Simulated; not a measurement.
# Preparing Cs2S (Pnma) as a host crystal, part 3 of 3

Aim: the runs on the perfect crystal Cs2S (Pnma) that a defect calculation needs first.

Plane-wave PAW DFT, LDA; relaxation of the host's cell and atoms (the session's first sound run).

So far. Step 3 (Dielectric tensors of the host): The principal values of the electronic dielectric tensor are 4.30, 4.33 and 4.49. The principal values of the static dielectric tensor are 9.45, 9.76 and 10.42.

## (6) Defect free supercell relaxed from its symmetric sites

This cell, the one that will hold the defects, is built from the relaxed host. Its coarser k-points can move the atoms a little, so it is relaxed from the symmetric sites, as the reference for the test of stability.

This step: plane-wave PAW DFT, LDA; relaxation of the defect-free supercell from its symmetric sites.

pristine.symmetric/input.yaml

```yaml
crystal:
  lattice:
    - [8.2428209635, 5.1862888745, 0.0]
    - [-8.2428209635, 5.1862888745, 0.0]
    - [0.0, 0.0, 10.1080325868]
  atoms:
    - { symbol: Cs, position: [0.1102738732, 0.6397261268, 0.3248253601] }
    - { symbol: Cs, position: [0.6102738732, 0.1397261268, 0.3248253601] }
    - { symbol: Cs, position: [0.3897261268, 0.8602738732, 0.6751746399] }
    - { symbol: Cs, position: [0.8897261268, 0.3602738732, 0.6751746399] }
    - { symbol: Cs, position: [0.3602738732, 0.3897261268, 0.1751746399] }
    - { symbol: Cs, position: [0.8602738732, 0.8897261268, 0.1751746399] }
    - { symbol: Cs, position: [0.1397261268, 0.1102738732, 0.8248253601] }
    - { symbol: Cs, position: [0.6397261268, 0.6102738732, 0.8248253601] }
    - { symbol: Cs, position: [0.0518077219, 0.6981922781, 0.9276789093] }
    - { symbol: Cs, position: [0.5518077219, 0.1981922781, 0.9276789093] }
    - { symbol: Cs, position: [0.4481922781, 0.8018077219, 0.0723210907] }
    - { symbol: Cs, position: [0.9481922781, 0.3018077219, 0.0723210907] }
    - { symbol: Cs, position: [0.3018077219, 0.4481922781, 0.5723210907] }
    - { symbol: Cs, position: [0.8018077219, 0.9481922781, 0.5723210907] }
    - { symbol: Cs, position: [0.1981922781, 0.0518077219, 0.4276789093] }
    - { symbol: Cs, position: [0.6981922781, 0.5518077219, 0.4276789093] }
    - { symbol: S, position: [0.0039446467, 0.7460553533, 0.6123920438] }
    - { symbol: S, position: [0.5039446467, 0.2460553533, 0.6123920438] }
    - { symbol: S, position: [0.4960553533, 0.7539446467, 0.3876079562] }
    - { symbol: S, position: [0.9960553533, 0.2539446467, 0.3876079562] }
    - { symbol: S, position: [0.2539446467, 0.4960553533, 0.8876079562] }
    - { symbol: S, position: [0.7539446467, 0.9960553533, 0.8876079562] }
    - { symbol: S, position: [0.2460553533, 0.0039446467, 0.1123920438] }
    - { symbol: S, position: [0.7460553533, 0.5039446467, 0.1123920438] }
basis:
  ecutwfc: 420
  xc_grid: 2
hamiltonian:
  xc: lda
kpoints:
  mp_grid: { grid: [1, 1, 1] }
scf:
  occupations: { method: fermi_dirac, width: 0.01 }
  max_iter: 80
output:
  forces: true
relax:
  f_tol: 0.01
  max_steps: 60
  escape_saddle: false
checkpoint:
  write: "../pristine.symmetric.run"
  compress: false
  write_wavefunctions: false
  write_every: 100000
```

On the command line:

```sh
$ dft run input.yaml --threads 4 --pin off --max-ram 7536MiB --backend cpu --events-out ev --progress --plain --runs-dir out
```

Numbers of over 12 decimals in the logs are rounded to 6 here.

Output:

```text
[...]
Crystal: 24 atoms, lattice volume = 864.230 Å³
Basis set: ecut = 420 eV, 16951 PW (Γ), exchange–correlation on 144×144×144 points (8 copies of the dense FFT grid, shifted against one another)
Bands: 120, of which v1, the nominal top of the filled ones, is band 96 counted from 1 (95 counted from 0)
Symmetry: 16 space group operations
[...]
k-points: 1
[...]
SCF iter   1: F=—  HF=-95060.492782 eV  |F-HF|=—  |Δ(HF+E_count)|=         —  Δρ=3.97e-3  dr2=1.67e-1  ethr=1.77e-3  ⟨swp⟩=13.0  Hψ=707  notcnv=0
[...]
SCF iter   6: F=-95060.445146 eV  HF=-95060.445146 eV  |F-HF|=1.29e-8  |Δ(HF+E_count)|=   1.31e-6  Δρ=2.45e-6  dr2=8.90e-8  ethr=1.29e-9  ⟨swp⟩=2.0  Hψ=416  notcnv=0
SCF 1 converged in 6 iterations: F = -95060.445146 eV  dr2 = 8.90e-8
[...]
relax step   1: F+E_penalty+E_count = -95060.44514606 eV  Δ(F+E_penalty+E_count) = +0.000e0 eV  max|allowed force component| = 8.613e-2 eV/Å  Δτ_max = 0.0000 Å  (6 SCF iters, dr2 threshold 2.50e-6 eV, accepted)
[...]
relax step   2: F+E_penalty+E_count = -95060.48522273 eV  Δ(F+E_penalty+E_count) = -4.008e-2 eV  max|allowed force component| = 5.350e-2 eV/Å  Δτ_max = 0.0451 Å  (6 SCF iters, dr2 threshold 4.64e-7 eV, accepted)
relax step   3: F+E_penalty+E_count = -95060.50071565 eV  Δ(F+E_penalty+E_count) = -1.549e-2 eV  max|allowed force component| = 3.342e-2 eV/Å  Δτ_max = 0.0517 Å  (6 SCF iters, dr2 threshold 1.79e-7 eV, accepted)
relax step   4: F+E_penalty+E_count = -95060.50396125 eV  Δ(F+E_penalty+E_count) = -3.246e-3 eV  max|allowed force component| = 3.339e-2 eV/Å  Δτ_max = 0.0620 Å  (6 SCF iters, dr2 threshold 4.31e-7 eV, accepted)
relax step   5: F+E_penalty+E_count = -95060.50822680 eV  Δ(F+E_penalty+E_count) = -4.266e-3 eV  max|allowed force component| = 4.654e-3 eV/Å  Δτ_max = 0.0224 Å  (5 SCF iters, dr2 threshold 4.35e-7 eV, accepted)
[...]
SCF iter   2: F=-95060.508227 eV  HF=-95060.508227 eV  |F-HF|=6.98e-9  |Δ(HF+E_count)|=   2.27e-9  Δρ=2.20e-6  dr2=7.00e-8  ethr=5.21e-11  ⟨swp⟩=3.0  Hψ=345  notcnv=0
SCF 6 converged in 2 iterations: F = -95060.508227 eV  dr2 = 7.00e-8
relax step   6: F+E_penalty+E_count = -95060.50822684 eV  Δ(F+E_penalty+E_count) = -4.086e-8 eV  max|allowed force component| = 4.650e-3 eV/Å  Δτ_max = 0.0000 Å  (2 SCF iters, accepted)
SCF converged after 2 iterations
Free energy (F): -95060.508227 eV
[...]
Internal energy: -95060.508227 eV  (E = F + TS)
E sigma→0 (E₀):  -95060.508227 eV
Fermi energy:    6.867599 eV
[...]
--- Forces (eV/Å), atoms counted from 1 ---
  atom   1  Cs    -0.00220616    -0.00000000    -0.00118844
  atom   2  Cs    -0.00220616    -0.00000000    -0.00118844
  atom   3  Cs     0.00220616     0.00000000     0.00118844
  atom   4  Cs     0.00220616     0.00000000     0.00118844
  atom   5  Cs    -0.00220616    -0.00000000     0.00118844
  atom   6  Cs    -0.00220616    -0.00000000     0.00118844
  atom   7  Cs     0.00220616     0.00000000    -0.00118844
  atom   8  Cs     0.00220616     0.00000000    -0.00118844
  atom   9  Cs    -0.00180920     0.00000000    -0.00165176
  atom  10  Cs    -0.00180920     0.00000000    -0.00165176
  atom  11  Cs     0.00180920     0.00000000     0.00165176
  atom  12  Cs     0.00180920     0.00000000     0.00165176
  atom  13  Cs    -0.00180920     0.00000000     0.00165176
  atom  14  Cs    -0.00180920     0.00000000     0.00165176
  atom  15  Cs     0.00180920    -0.00000000    -0.00165176
  atom  16  Cs     0.00180920    -0.00000000    -0.00165176
  atom  17  S      0.00465045     0.00000000    -0.00107604
  atom  18  S      0.00465045     0.00000000    -0.00107604
  atom  19  S     -0.00465045     0.00000000     0.00107604
  atom  20  S     -0.00465045     0.00000000     0.00107604
  atom  21  S      0.00465045    -0.00000000     0.00107604
  atom  22  S      0.00465045    -0.00000000     0.00107604
  atom  23  S     -0.00465045    -0.00000000    -0.00107604
  atom  24  S     -0.00465045     0.00000000    -0.00107604
  max |Σ_I F_I| component: 5.20e-18 eV/Å
--- Relaxed structure (6 steps of the walk, 6 accepted, 0 SCFs on fresh bases) ---
  F+E_penalty+E_count = -95060.50822684 eV   max|allowed force component| = 4.650e-3 eV/Å
  atoms:
    - { symbol: Cs, position: [0.117440, 0.632560, 0.322215] }
    - { symbol: Cs, position: [0.617440, 0.132560, 0.322215] }
    - { symbol: Cs, position: [0.382560, 0.867440, 0.677785] }
    - { symbol: Cs, position: [0.882560, 0.367440, 0.677785] }
    - { symbol: Cs, position: [0.367440, 0.382560, 0.177785] }
    - { symbol: Cs, position: [0.867440, 0.882560, 0.177785] }
    - { symbol: Cs, position: [0.132560, 0.117440, 0.822215] }
    - { symbol: Cs, position: [0.632560, 0.617440, 0.822215] }
    - { symbol: Cs, position: [0.051699, 0.698301, 0.921882] }
    - { symbol: Cs, position: [0.551699, 0.198301, 0.921882] }
    - { symbol: Cs, position: [0.448301, 0.801699, 0.078118] }
    - { symbol: Cs, position: [0.948301, 0.301699, 0.078118] }
    - { symbol: Cs, position: [0.301699, 0.448301, 0.578118] }
    - { symbol: Cs, position: [0.801699, 0.948301, 0.578118] }
    - { symbol: Cs, position: [0.198301, 0.051699, 0.421882] }
    - { symbol: Cs, position: [0.698301, 0.551699, 0.421882] }
    - { symbol: S, position: [0.002761, 0.747239, 0.604710] }
    - { symbol: S, position: [0.502761, 0.247239, 0.604710] }
    - { symbol: S, position: [0.497239, 0.752761, 0.395290] }
    - { symbol: S, position: [0.997239, 0.252761, 0.395290] }
    - { symbol: S, position: [0.252761, 0.497239, 0.895290] }
    - { symbol: S, position: [0.752761, 0.997239, 0.895290] }
    - { symbol: S, position: [0.247239, 0.002761, 0.104710] }
    - { symbol: S, position: [0.747239, 0.502761, 0.104710] }
```

The job ended after 6.6 s (4 threads of Intel Xeon Platinum 8488C (Sapphire Rapids), shared host; peak memory 0.74 GiB; 22 s of CPU time).

Step by step:

| step | energy less that of the first step (eV) | largest force component (eV/Å) |
| --- | --- | --- |
| 1 | 0.0000 | 0.0861 |
| 2 | -0.0401 | 0.0535 |
| 3 | -0.0556 | 0.0334 |
| 4 | -0.0588 | 0.0334 |
| 5 | -0.0631 | 0.0047 |
| 6 | -0.0631 | 0.0046 |

Forces are held to the 16 operations that the run works with; a distortion that breaks them can't arise in this run.

The atoms that moved most (Å):

| atom | dx | dy | dz | length |
| --- | --- | --- | --- | --- |
| Cs2 | 0.118 | 0.000 | -0.026 | 0.121 |
| Cs3 | -0.118 | 0.000 | 0.026 | 0.121 |
| Cs7 | -0.118 | 0.000 | -0.026 | 0.121 |
| Cs8 | -0.118 | 0.000 | -0.026 | 0.121 |
| Cs6 | 0.118 | 0.000 | 0.026 | 0.121 |
| Cs5 | 0.118 | 0.000 | 0.026 | 0.121 |
| Cs4 | -0.118 | 0.000 | 0.026 | 0.121 |
| Cs1 | 0.118 | 0.000 | -0.026 | 0.121 |

The relaxed structure:

```xyz
24
Lattice="8.2428 5.1863 0.0000 -8.2428 5.1863 0.0000 0.0000 0.0000 10.1080" Properties=species:S:1:pos:R:3 pbc="T T T"
Cs   -4.2460    3.8897    3.2570
Cs    3.9968    3.8897    3.2570
Cs   -3.9968    6.4829    6.8511
Cs    4.2460    6.4829    6.8511
Cs   -0.1246    3.8897    1.7971
Cs   -0.1246    9.0760    1.7971
Cs    0.1246    1.2966    8.3110
Cs    0.1246    6.4829    8.3110
Cs   -5.3298    3.8897    9.3184
Cs    2.9130    3.8897    9.3184
Cs   -2.9130    6.4829    0.7896
Cs    5.3298    6.4829    0.7896
Cs   -1.2084    3.8897    5.8436
Cs   -1.2084    9.0760    5.8436
Cs    1.2084    1.2966    4.2644
Cs    1.2084    6.4829    4.2644
S    -6.1366    3.8897    6.1124
S     2.1062    3.8897    6.1124
S    -2.1062    6.4829    3.9956
S     6.1366    6.4829    3.9956
S    -2.0152    3.8897    9.0496
S    -2.0152    9.0760    9.0496
S     2.0152    1.2966    1.0584
S     2.0152    6.4829    1.0584
```

The relaxation ends 2.6 meV an atom lower, with a largest force component of 0.0046 eV/Å.

## (7) Defect free supercell relaxed from displaced atoms

This step: plane-wave PAW DFT, LDA; relaxation of the defect-free supercell from random displacements, a test of the host's stability.

pristine.rattled/input.yaml, as its differences from pristine.symmetric/input.yaml of step 6:

```diff
@@ -44,6 +44,6 @@
   f_tol: 0.01
-  max_steps: 60
-  escape_saddle: false
+  max_steps: 120
+  random_displacement: { amplitude: 0.08, seed: 57 }
 checkpoint:
-  write: "../pristine.symmetric.run"
+  write: "../pristine.rattled.run"
   compress: false
```

Output:

```text
[...]
Crystal: 24 atoms, lattice volume = 864.230 Å³
Basis set: ecut = 420 eV, 16951 PW (Γ), exchange–correlation on 144×144×144 points (8 copies of the dense FFT grid, shifted against one another)
Bands: 120, of which v1, the nominal top of the filled ones, is band 96 counted from 1 (95 counted from 0)
Symmetry: 1 space group operations
k-points: 1
[...]
SCF iter   1: F=—  HF=-95060.344354 eV  |F-HF|=—  |Δ(HF+E_count)|=         —  Δρ=4.00e-3  dr2=1.74e-1  ethr=1.77e-3  ⟨swp⟩=14.0  Hψ=752  notcnv=0
[...]
SCF iter   6: F=-95060.295519 eV  HF=-95060.295519 eV  |F-HF|=5.33e-7  |Δ(HF+E_count)|=   8.31e-8  Δρ=8.94e-6  dr2=1.20e-6  ethr=1.30e-9  ⟨swp⟩=5.0  Hψ=397  notcnv=0
SCF 1 converged in 6 iterations: F = -95060.295519 eV  dr2 = 1.20e-6
[...]
relax step   1: F+E_penalty+E_count = -95060.29551884 eV  Δ(F+E_penalty+E_count) = +0.000e0 eV  max|allowed force component| = 3.049e-1 eV/Å  Δτ_max = 0.0000 Å  (6 SCF iters, dr2 threshold 2.50e-6 eV, accepted)
[...]
relax step   2: F+E_penalty+E_count = -95060.47317924 eV  Δ(F+E_penalty+E_count) = -1.777e-1 eV  max|allowed force component| = 8.926e-2 eV/Å  Δτ_max = 0.1176 Å  (6 SCF iters, dr2 threshold 5.81e-6 eV, accepted)
relax step   3: F+E_penalty+E_count = -95060.50613546 eV  Δ(F+E_penalty+E_count) = -3.296e-2 eV  max|allowed force component| = 1.797e-2 eV/Å  Δτ_max = 0.0786 Å  (6 SCF iters, dr2 threshold 4.98e-7 eV, accepted)
SCF iter   1: F=—  HF=-95060.508842 eV  |F-HF|=—  |Δ(HF+E_count)|=         —  Δρ=4.39e-4  dr2=2.50e-3  ethr=1.23e-5  ⟨swp⟩=5.0  Hψ=325  notcnv=0  defer=19
[...]
SCF iter   6: F=-95060.508220 eV  HF=-95060.508220 eV  |F-HF|=1.46e-10  |Δ(HF+E_count)|=   1.55e-8  Δρ=6.46e-7  dr2=5.43e-9  ethr=5.21e-11  ⟨swp⟩=4.0  Hψ=393  notcnv=0
SCF 4 converged in 6 iterations: F = -95060.508220 eV  dr2 = 5.43e-9
relax step   4: F+E_penalty+E_count = -95060.50821974 eV  Δ(F+E_penalty+E_count) = -2.084e-3 eV  max|allowed force component| = 2.905e-3 eV/Å  Δτ_max = 0.0190 Å  (6 SCF iters, accepted)
SCF converged after 6 iterations
Free energy (F): -95060.508220 eV
[...]
Internal energy: -95060.508220 eV  (E = F + TS)
E sigma→0 (E₀):  -95060.508220 eV
Fermi energy:    6.867903 eV
[...]
--- Forces (eV/Å), atoms counted from 1 ---
  atom   1  Cs     0.00075288     0.00014969    -0.00110682
  atom   2  Cs     0.00129852     0.00013350    -0.00050118
  atom   3  Cs    -0.00109086    -0.00031927     0.00122430
  atom   4  Cs    -0.00158016    -0.00022168     0.00086375
  atom   5  Cs     0.00144287     0.00032750     0.00073207
  atom   6  Cs     0.00167797    -0.00056579     0.00061308
  atom   7  Cs    -0.00131466     0.00034474    -0.00095907
  atom   8  Cs    -0.00125842     0.00093272    -0.00121267
  atom   9  Cs     0.00074809    -0.00011308    -0.00095350
  atom  10  Cs     0.00034256    -0.00017228    -0.00140000
  atom  11  Cs    -0.00052178     0.00024353     0.00073241
  atom  12  Cs     0.00005387     0.00029753     0.00096438
  atom  13  Cs     0.00093172    -0.00047448     0.00149972
  atom  14  Cs    -0.00023250     0.00021746     0.00056817
  atom  15  Cs    -0.00078776     0.00042764    -0.00091801
  atom  16  Cs     0.00003995    -0.00047376     0.00005194
  atom  17  S      0.00171999    -0.00009907    -0.00169072
  atom  18  S      0.00290530    -0.00041012    -0.00213701
  atom  19  S     -0.00170165     0.00012936     0.00074881
  atom  20  S     -0.00281355     0.00017089     0.00188544
  atom  21  S      0.00192260    -0.00052853     0.00175209
  atom  22  S      0.00204256    -0.00000821     0.00182317
  atom  23  S     -0.00254713     0.00022897    -0.00119341
  atom  24  S     -0.00203100    -0.00021741    -0.00138863
  max |Σ_I F_I| component: 1.68e-6 eV/Å
--- Relaxed structure (4 steps of the walk, 4 accepted, 0 SCFs on fresh bases) ---
  F+E_penalty+E_count = -95060.50821974 eV   max|allowed force component| = 2.905e-3 eV/Å
  atoms:
    - { symbol: Cs, position: [0.118278, 0.632553, 0.324228] }
    - { symbol: Cs, position: [0.618520, 0.133308, 0.324837] }
    - { symbol: Cs, position: [0.384306, 0.867895, 0.680716] }
    - { symbol: Cs, position: [0.883787, 0.366868, 0.679824] }
    - { symbol: Cs, position: [0.367693, 0.382308, 0.180465] }
    - { symbol: Cs, position: [0.869081, 0.883650, 0.180109] }
    - { symbol: Cs, position: [0.134468, 0.117663, 0.824459] }
    - { symbol: Cs, position: [0.633418, 0.616900, 0.824619] }
    - { symbol: Cs, position: [0.052559, 0.698390, 0.924235] }
    - { symbol: Cs, position: [0.553156, 0.198626, 0.924574] }
    - { symbol: Cs, position: [0.449995, 0.801632, 0.080600] }
    - { symbol: Cs, position: [0.949036, 0.301949, 0.080205] }
    - { symbol: Cs, position: [0.302334, 0.448987, 0.580366] }
    - { symbol: Cs, position: [0.803384, 0.947977, 0.580454] }
    - { symbol: Cs, position: [0.200053, 0.051215, 0.424484] }
    - { symbol: Cs, position: [0.699102, 0.552426, 0.424265] }
    - { symbol: S, position: [0.004284, 0.746654, 0.606892] }
    - { symbol: S, position: [0.503820, 0.248091, 0.607593] }
    - { symbol: S, position: [0.498122, 0.753691, 0.398116] }
    - { symbol: S, position: [0.998651, 0.252206, 0.397012] }
    - { symbol: S, position: [0.253799, 0.497250, 0.897859] }
    - { symbol: S, position: [0.754189, 0.997387, 0.897261] }
    - { symbol: S, position: [0.248700, 0.002732, 0.107026] }
    - { symbol: S, position: [0.748081, 0.503209, 0.107431] }
```

The job ended after 4.8 s (4 threads; peak memory 0.74 GiB; 16 s of CPU time).

The steps of the relaxation:

| step | energy less that of the first step (eV) | largest force component (eV/Å) |
| --- | --- | --- |
| 1 | 0.0000 | 0.3049 |
| 2 | -0.1777 | 0.0893 |
| 3 | -0.2106 | 0.0180 |
| 4 | -0.2127 | 0.0029 |

The atoms that moved most (Å, from the sites as typed, ahead of the random displacement, the mean shift of all atoms taken out):

| atom | dx | dy | dz | length |
| --- | --- | --- | --- | --- |
| Cs3 | -0.116 | 0.004 | 0.032 | 0.121 |
| Cs1 | 0.116 | -0.003 | -0.030 | 0.120 |
| Cs8 | -0.115 | -0.005 | -0.026 | 0.118 |
| Cs5 | 0.114 | -0.007 | 0.029 | 0.118 |
| Cs6 | 0.114 | 0.007 | 0.026 | 0.117 |
| Cs7 | -0.113 | 0.004 | -0.028 | 0.116 |
| Cs2 | 0.112 | 0.002 | -0.024 | 0.115 |
| Cs4 | -0.112 | -0.004 | 0.023 | 0.114 |

Final coordinates:

```xyz
24
Lattice="8.2428 5.1863 0.0000 -8.2428 5.1863 0.0000 0.0000 0.0000 10.1080" Properties=species:S:1:pos:R:3 pbc="T T T"
Cs   -4.2391    3.8940    3.2773
Cs    3.9995    3.8992    3.2835
Cs   -3.9861    6.4943    6.8807
Cs    4.2609    6.4863    6.8717
Cs   -0.1205    3.8897    1.8241
Cs   -0.1201    9.0902    1.8205
Cs    0.1385    1.3076    8.3337
Cs    0.1362    6.4845    8.3353
Cs   -5.3235    3.8946    9.3422
Cs    2.9223    3.8990    9.3456
Cs   -2.8985    6.4913    0.8147
Cs    5.3338    6.4880    0.8107
Cs   -1.2088    3.8966    5.8664
Cs   -1.1919    9.0831    5.8672
Cs    1.2268    1.3031    4.2907
Cs    1.2090    6.4908    4.2885
S    -6.1192    3.8946    6.1345
S     2.1079    3.8996    6.1416
S    -2.1066    6.4923    4.0242
S     6.1528    6.4873    4.0130
S    -2.0067    3.8952    9.0756
S    -2.0046    9.0842    9.0695
S     2.0275    1.3040    1.0818
S     2.0184    6.4895    1.0859
```

The relaxation ends 8.9 meV an atom lower than the displaced start, with a largest force component of 0.0029 eV/Å.

## (8) Outcome

* primitive cell vectors, lengths: 8.243, 5.186, 10.108 Å
* electronic dielectric constant: principal values (4.30, 4.33, 4.49)
* static dielectric constant: principal values (9.45, 9.76, 10.42)
* gap on the k-mesh of the response run (PBEsol): 2.45 eV
* supercell relaxed in its symmetry less the displaced and relaxed one: 0.000 eV
* energy an atom at the zone centre alone less that on the dense mesh: 0.035 eV

**Reading.** Step 6: From the first step to the last the energy fell by 0.063 eV, and the largest move was 0.12 Å (Cs2 and 7 other atoms alike). Step 7: The energy fell by 0.213 eV from the randomly displaced start; against the sites as typed, Cs3 ends farthest off, by 0.12 Å, once the mean shift is taken out. The displaced cell ends within 0.01 eV of the symmetric one relaxed in its symmetry, so no lower structure shows in this supercell. The k-mesh can miss the band edges, so this gap is an upper bound at this level. All at zero temperature.

[Logs are printed without paths, hosts, clocks, repeated set-up lines and the standing remarks that a program may print on its own settings, such as how far it seeks lower states.]

[Hosts, paths, dates, database ids (printed as entryN), source tags and the programs' standing remarks are cut or masked in the printed files.]

[Runs of the host that timed out are not shown.]

[For some hosts the program warned that the k-mesh of the response run may be too coarse for force constants and the static dielectric constant; such warnings are not always shown.]

[The program warned that the k-mesh of a response run behind this text may be too coarse: force constants, and the static dielectric constant and all else formed from them, are not shown converged.]
